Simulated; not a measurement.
# Bands by layer and vacuum level of the (100) face of rock-salt GeSe (8-atom slab), part 2 of 3

Wanted: the bands by layer, the work function or ionisation potential, and valence spectra of the (100) face of rock-salt GeSe (8-atom slab).

DFT, PBEsol, plane-wave PAW, default files, scalar-relativistic.

So far, gap on the k-mesh (eV): step 3 (relaxation) 0.806.

## 4. Layer-resolved bands, DOS and potential (continued)

A(k,E), total over k along the path and E. Zero: valence-band maximum.

Ten even steps from '_' (0.0 eV⁻¹) to '@' (8.1 eV⁻¹), each cell a mean:
```
____..----..________--==++**==::....----::::..________--==++
____..--==--::::::..::++@@@@**==::..____====::::::::..--++@@
______..--::______..::##%%@@++__________::==::______..::##%%
______________________..::....__________________________....
______________________....______________________________::..
________::::________::--==++::__________..--::________::--==
______::----::::::::::----==++::________::==--::::::::------
..::::::--....____::--__..__--::::::::..----::..____::::__..
==::....::..------==--==++--__--::..--==::..__----------++++
____::--..----==++==--======------==..::::..======++==--====
____::..::====++==--==--++****......::==::--++--++==--==--++
__..::--==----____::**++____--==--------====----____--**==__
++++::==------++****==::____::==--..--::++::::==++**++==::__
----++::..__--======____::--::--++++==++____::----==--____--
----==::__::::--::______....::----**==--::::::::--..______..
==--::::--::__________..______....__--====--..__________..__
__::..::--::::::::::::________..::..::____..::::::::::::____
--==::::________________________..::..______________________
--::::______..::::..______________::__________::::::________
==..______....::....________________________....::....______
________....::__......______________________....__......____
==::__::..::__..__....____________________....__..__....____
```
Columns: k along the path (Å⁻¹) from 0 to 4.47 (not evenly spaced); rows upwards: E (eV) from -7.45 to 1.96.

A(k,E), top over k along the path and E. Zero: valence-band maximum.

Values in eV⁻¹, 12 rows by 16 columns, each cell a mean:
```
0.04 0.48 0.73 0.28 0.32 0.41 1.65 1.69 0.54 0.40 0.60 0.68 0.28 0.32 0.41 1.65
0.01 0.04 0.53 0.18 0.09 0.37 1.15 0.96 0.12 0.02 0.07 0.61 0.20 0.09 0.37 1.15
0.01 0.02 0.22 0.03 0.02 0.09 0.58 0.29 0.02 0.01 0.02 0.19 0.03 0.02 0.09 0.58
0.03 0.28 0.83 0.52 0.35 0.71 0.58 0.95 0.43 0.15 0.24 0.90 0.48 0.35 0.71 0.58
0.77 0.54 0.43 0.46 0.46 0.83 1.01 0.59 0.55 0.53 0.84 0.41 0.51 0.46 0.83 1.01
0.04 0.60 0.41 1.08 1.29 0.87 0.80 1.11 0.71 0.65 0.67 0.60 1.07 1.29 0.87 0.80
0.54 0.67 0.89 0.83 0.74 0.94 0.31 0.25 0.81 0.69 0.80 0.99 0.79 0.74 0.94 0.31
0.72 0.78 0.33 0.53 0.64 0.18 0.27 0.45 0.73 1.03 0.68 0.31 0.54 0.64 0.18 0.27
0.82 0.50 0.54 0.18 0.21 0.14 0.13 0.05 0.37 0.40 0.53 0.40 0.16 0.21 0.14 0.13
0.69 0.40 0.16 0.30 0.30 0.18 0.01 0.01 0.17 0.37 0.02 0.08 0.31 0.30 0.18 0.01
0.32 0.08 0.08 0.34 0.43 0.10 0.00 0.00 0.01 0.04 0.01 0.03 0.36 0.43 0.10 0.00
0.51 0.14 0.36 0.35 0.23 0.33 0.00 0.00 0.02 0.04 0.00 0.22 0.31 0.23 0.33 0.00
```
Columns: k along the path (Å⁻¹) from 0 to 4.47 (not evenly spaced); rows upwards: E (eV) from -7.45 to 1.96.

A(k,E), middle over k along the path and E. Zero: valence-band maximum.

Ten even steps from '0' (0.00 eV⁻¹) to '9' (2.02 eV⁻¹), each cell a mean:
```
001321000042443211221110000324
000243122135674410004422220447
000132000116996000002420001179
000000000001211000000000000011
000000000001100000000000000020
000022000022331000000220000223
000222212222355200002222122214
112231100120113222113310002101
321121233323200221341203333231
002215444424551223111254444345
001134333243665111232352332446
011342200155003332323432002550
552523344453002541325223454530
336210245500343255460013355004
224101353000223436322123520002
322233100002000100455410000010
011143222220000121211222222200
241310000000000021200000000000
333000122100000003000002220000
620001111100000000000011211000
000010101010000000000011010100
310111021110000000000110201100
```
Columns: k along the path (Å⁻¹) from 0 to 4.47 (not evenly spaced); rows upwards: E (eV) from -7.45 to 1.96.

Peaks of A(k,E) at the labelled points: for each region the eleven nearest the zero at most, each over 6 % of that point's highest, and the highest may be left out; weight and spread sum the levels within three half widths or 0.3 eV, so near peaks share levels. Peaks of the spectral function, the first 40 of 135 rows:

```
point  weight on  E (eV)  A (1/eV)  weight near the peak  rms spread of levels (eV)
(½,0)      total   -7.27     12.78                     2                          0
(½,0)      total   -6.31     12.89                     2                          0
(½,0)      total   -5.77     12.89                     2                          0
(½,0)      total   -4.63      12.4                     2                          0
(½,0)      total   -4.05     12.49                     2                          0
(½,0)      total   -3.39     12.71                     2                          0
(½,0)      total   -1.49     12.43                     2                          0
(½,0)        top   -7.27     3.592                 0.563                          0
(½,0)        top   -6.31     1.604                 0.245                          0
(½,0)        top   -5.77     3.496                 0.545                          0
(½,0)        top   -4.63     4.604                 0.746                          0
(½,0)        top   -4.05     2.926                 0.467                          0
(½,0)        top   -3.39     2.737                  0.43                          0
(½,0)        top   -1.49     3.993                 0.643                          0
(½,0)     middle   -7.27     2.405                 0.375                          0
(½,0)     middle   -6.31     4.678                 0.731                          0
(½,0)     middle   -5.77     1.921                 0.294                          0
(½,0)     middle   -4.63     2.152                 0.345                          0
(½,0)     middle   -4.05     3.081                 0.494                          0
(½,0)     middle   -3.39     3.696                 0.583                          0
(½,0)     middle   -1.49      2.71                 0.436                          0
    Γ      total   -4.09      12.9                     2                          0
    Γ      total   -3.59     13.43                     3                      0.078
    Γ      total   -3.43     7.593                     3                      0.078
    Γ      total   -2.57      12.9                     2                          0
    Γ      total   -2.15     13.01                     2                          0
    Γ      total   -1.59     6.525                     1                          0
    Γ      total   -0.91       6.3                     1                          0
    Γ      total    1.41     6.167                     1                          0
    Γ        top   -4.09     1.534                 0.232                          0
    Γ        top   -3.59     3.485                 0.849                      0.081
    Γ        top   -3.43     2.438                 0.849                      0.081
    Γ        top   -2.57     4.887                 0.763                          0
    Γ        top   -2.15     3.229                 0.493                          0
    Γ        top   -1.59     1.371                 0.208                          0
    Γ        top   -0.91     1.939                 0.309                          0
    Γ        top    1.41     1.965                 0.319                          0
    Γ     middle   -4.09      4.69                 0.733                          0
    Γ     middle   -3.59      2.31                  0.55                      0.081
    Γ     middle   -3.43     1.583                  0.55                      0.081
```

The DOS has structure finer than the step of the table below, so its rows give means over 1 eV, whole bins alone (the curve runs from -26.9 to 2.93 eV). Peaks (eV: height): total -24.9: 141; Se 4p -3.3: 4.25, -2.8: 4.73, -2.2: 4.27, -0.8: 2.99; Ge 4p -13.0: 1.30, -3.3: 2.01, 1.1: 5.14, 2.4: 3.16; Ge 4s -8.5: 3.57, -0.8: 0.958; Se 4s -13.0: 7.34.

The DOS by E, zero at the valence-band maximum; means over each step; values in states/eV/cell:

```
E (eV)    total    Se 4p    Ge 4p    Ge 4s    Se 4s    Ge 3d
   -26        0        0        0        0        0        0
   -25     39.9  0.00999  0.00139   8.8e-5  0.00516     39.9
   -24   0.0852   1.8e-5        0        0   8.2e-6   0.0852
   -23        0        0        0        0        0        0
   -22        0        0        0        0        0        0
   -21        0        0        0        0        0        0
   -20        0        0        0        0        0        0
   -19        0        0        0        0        0        0
   -18        0        0        0        0        0        0
   -17        0        0        0        0        0        0
   -16        0        0        0        0        0        0
   -15    0.424  0.00845   0.0437   0.0959    0.275        0
   -14     2.78   0.0587    0.464    0.301     1.95  0.00124
   -13     4.75   0.0334    0.626    0.172     3.91  0.00432
   -12   0.0425   2.1e-4  0.00299  0.00142   0.0378        0
   -11        0        0        0        0        0        0
   -10  0.00297  0.00110   2.8e-5  0.00180   3.7e-5        0
    -9     2.71    0.855   0.0463     1.71   0.0878   4.7e-4
    -8     3.90    0.967   0.0770     2.52    0.328   5.9e-4
    -7     1.13    0.255   0.0195    0.644    0.213   1.5e-4
    -6    0.989    0.450    0.335    0.138   0.0615        0
    -5     2.82     1.51     1.07    0.190   0.0319   7.2e-4
    -4     4.62     2.84     1.56    0.138   0.0504  0.00134
    -3     5.96     3.90     1.66    0.268   0.0852  0.00212
    -2     4.97     3.47    0.999    0.377   0.0703  0.00205
    -1     4.02     2.40    0.754    0.739   0.0597  0.00131
     0    0.910    0.525    0.140    0.202   0.0221   2.5e-4
     1     3.90    0.290     3.13   0.0510    0.310   2.1e-4
     2     4.40    0.876     3.04    0.112    0.208   5.5e-4
```

Simulated valence spectra by photon energy, shown to 13 eV, since a deeper line would dwarf them at some energies; the 100 % can be that line's tail at the edge; this run's widths, added to any smearing of the DOS itself: Gaussian 0.1 eV, Lorentzian 0.05 eV plus 0.03 an eV of depth. Intensity against binding energy, zero at the valence-band maximum; values in % of the maximum within 13 eV:

```
binding energy (eV)  21.2 eV  100 eV  1486.7 eV  5414.7 eV  9251.7 eV
               -1.0    0.697    2.76       1.11      0.540      0.425
               -0.5     1.12    3.16       1.55      0.814      0.645
                0.0     5.99    7.11       6.75       4.29       3.52
                0.5     50.8    41.6       53.0       34.6       28.3
                1.0     54.3    42.0       53.7       33.8       27.1
                1.5     63.8    47.2       62.0       38.3       30.3
                2.0     86.3    55.0       74.9       43.2       32.4
                2.5     80.6    49.7       67.9       37.9       27.8
                3.0     89.6    56.7       77.7       43.8       32.5
                3.5     87.8    55.4       77.0       43.3       32.0
                4.0     69.7    43.3       60.3       33.1       24.0
                4.5     50.6    33.5       45.1       25.1       18.4
                5.0     38.4    28.6       36.9       21.4       16.3
                5.5     22.8    18.9       22.6       13.1       10.0
                6.0     12.6    15.0       16.2       10.8       9.09
                6.5     6.00    14.8       13.8       11.2       10.4
                7.0     6.51    20.7       20.1       17.5       16.6
                7.5     12.1    38.3       40.5       36.3       34.7
                8.0     19.2    53.0       57.9       51.4       48.9
                8.5     25.2    59.3       68.2       59.7       56.3
                9.0     17.1    37.4       41.4       35.2       32.9
                9.5     4.26    14.4       11.4       9.11       8.49
               10.0     1.30    9.95       5.10       3.74       3.49
               10.5    0.724    9.75       4.27       3.03       2.85
               11.0    0.487    10.6       4.62       3.39       3.23
               11.5        -    12.5       6.15       4.90       4.76
               12.0        -    17.6       11.2       9.94       9.82
               12.5        -    45.5       40.3       39.5       39.5
```

Maxima picked by a test of local sharpness, so broad peaks and shoulders can be missing; peaks within 0.45 eV of a curve's cut are left out. Valence peaks, by row, the first 40 of 42 rows:

```
photon energy (eV)  binding energy (eV)  height (% of the maximum within 13 eV)  main shell  its share (%)
              21.2                 8.45                                   25.38       Se 4p           97.2
              21.2                  5.1                                      39       Se 4p          79.57
              21.2                 3.25                                   94.83       Se 4p          85.63
              21.2                  2.8                                     100       Se 4p             88
              21.2                 2.15                                   93.01       Se 4p          90.83
              21.2               0.7999                                   65.88       Se 4p          91.23
               100                24.85                                    8685       Ge 3d            100
               100                12.95                                     100       Se 4s           81.5
               100                  8.4                                   60.72       Ge 4s          62.77
               100                 5.15                                   29.88       Se 4p          48.53
               100                  3.3                                   59.76       Se 4p          65.02
               100                  2.8                                   61.86       Se 4p          70.22
               100                 2.15                                   57.71       Se 4p          71.62
               100                 1.55                                   47.43       Se 4p          60.48
               100               0.7499                                   51.68       Se 4p           58.6
              1487                24.85                                    1417       Ge 3d          99.98
              1487                12.95                                     100       Se 4s          89.26
              1487                  8.4                                    69.4       Ge 4s          62.89
              1487                 5.15                                   38.46       Se 4p          60.22
              1487                  3.3                                   83.15       Se 4p          72.38
              1487                  2.8                                   84.93       Se 4p          76.39
              1487                 2.15                                   79.39       Se 4p          78.71
              1487                 1.55                                   62.57       Se 4p          67.87
              1487               0.7999                                   65.91       Se 4p          66.56
              5415                24.85                                   170.9       Ge 3d          99.84
              5415                12.95                                     100       Se 4s          93.93
              5415                  8.4                                   60.96       Ge 4s          73.13
              5415                 5.15                                   22.69       Se 4p          54.47
              5415                  3.3                                   46.98       Se 4p          68.23
              5415                  2.8                                   47.46       Se 4p          72.65
              5415                 2.15                                   45.08       Se 4p          73.73
              5415                  1.5                                   38.56       Se 4p             57
              5415               0.7499                                   42.12       Se 4p          54.73
              9252                24.85                                   64.75       Ge 3d           99.6
              9252                12.95                                     100       Se 4s          95.04
              9252                  8.4                                   57.65       Ge 4s          76.88
              9252                 5.15                                   17.48       Se 4p          49.34
              9252                  3.3                                   34.84       Se 4p          64.18
              9252                  2.8                                   34.88       Se 4p          68.93
              9252                  2.1                                   33.56       Se 4p          68.24
```

The planar mean, electrostatic potential oscillates, so the rows of the table below give means over windows of 1 Å about each position, cut where the curve ends. Its maxima inside the range that stand out by 2 % of the span (Å: eV): 9.5: 1.69, 12.2: 2.24, 14.9: 1.69. Its minima: 8.3: -9.08, 10.9: -9.29, 13.6: -9.29, 16.1: -9.08.

From the valence-band maximum. Table of planar mean, electrostatic potential by z; means over each step:

```
z (Å)  planar mean, electrostatic potential (eV)
    0                                       4.46
    1                                       4.46
    2                                       4.46
    3                                       4.46
    4                                       4.45
    5                                       4.45
    6                                       4.32
    7                                       1.93
    8                                      -7.34
    9                                      -2.72
   10                                      -2.57
   11                                      -7.84
   12                                      0.763
   13                                      -4.37
   14                                      -6.73
   15                                      0.291
   16                                      -7.63
   17                                      -2.00
   18                                       3.99
   19                                       4.43
   20                                       4.45
   21                                       4.45
   22                                       4.46
   23                                       4.46
   24                                       4.46
```

The intensity has structure finer than the step of the table below, so its rows give means over 2 eV, whole bins alone (the curve runs from -26.9 to 1.43 eV). Peaks (eV: height): Ge K-beta valence -13.4: 26.0, -3.4: 100.0; Ge K-beta valence, E along x -13.3: 25.6, -3.6: 98.8; Ge K-beta valence, E along y -13.3: 25.6, -3.6: 98.8; Ge K-beta valence, E along z -13.4: 26.8, -3.3: 103; Ge L3-N1 -8.4: 99.9, -0.9: 30.1.

Shapes are the site's partial DOS without matrix elements, which overweights lines from ligand s bands. The intensity by emission energy less the core level's binding energy, zero at the valence-band maximum; means over each step; 7 of 10 lines; values in % of the unpolarised maximum:

```
emission energy less the core level's binding energy (eV)  Ge K-beta valence  Ge K-beta valence, E along x  Ge K-beta valence, E along y  Ge K-beta valence, E along z  Ge L3-N1  Se K-beta valence  Se K-beta valence, E along x
                                                      -24              0.858                         0.855                         0.855                         0.864     0.286              0.780                         0.771
                                                      -22               1.14                          1.14                          1.14                          1.15     0.387              0.914                         0.907
                                                      -20               1.68                          1.67                          1.67                          1.71     0.567               1.16                          1.15
                                                      -18               2.92                          2.88                          2.88                          3.00     0.973               1.58                          1.56
                                                      -16               7.41                          7.24                          7.24                          7.76      2.95               2.38                          2.34
                                                      -14               21.5                          21.1                          21.1                          22.4      10.3               3.93                          3.84
                                                      -12               16.5                          16.4                          16.4                          16.6      6.89               6.19                          6.06
                                                      -10               9.71                          9.78                          9.78                          9.55      26.0               14.8                          14.4
                                                       -8               16.1                          16.7                          16.7                          14.9      80.6               28.0                          27.6
                                                       -6               44.9                          47.3                          47.3                          40.2      22.0               41.6                          42.8
                                                       -4               91.8                          91.9                          91.9                          91.5      13.3               82.8                          83.4
                                                       -2               77.7                          76.3                          76.3                          80.6      21.7               91.0                          90.0
                                                        0               31.9                          31.6                          31.6                          32.4      15.7               44.4                          43.8
```

Run time: 40 s on 4 threads of Arm Neoverse V1, shared host (SCF, states at listed k-points and DOS, PBEsol, GeSe, 8 atoms, k-mesh 14×14×1, cutoff 420 eV).

(Part 2 of 3 ends here.)

[Logs are printed without paths, hosts, clocks, repeated set-up lines and the standing remarks that a program may print on its own settings, such as how far it seeks lower states.]

[Hosts, paths, dates, database ids (printed as entryN), source tags and the programs' standing remarks are cut or masked in the printed files.]

[Maps of the electrostatic potential energy from the program leave out the sawtooth potential of an applied field or a dipole correction, so their vacuum need not be flat; work functions include it.]
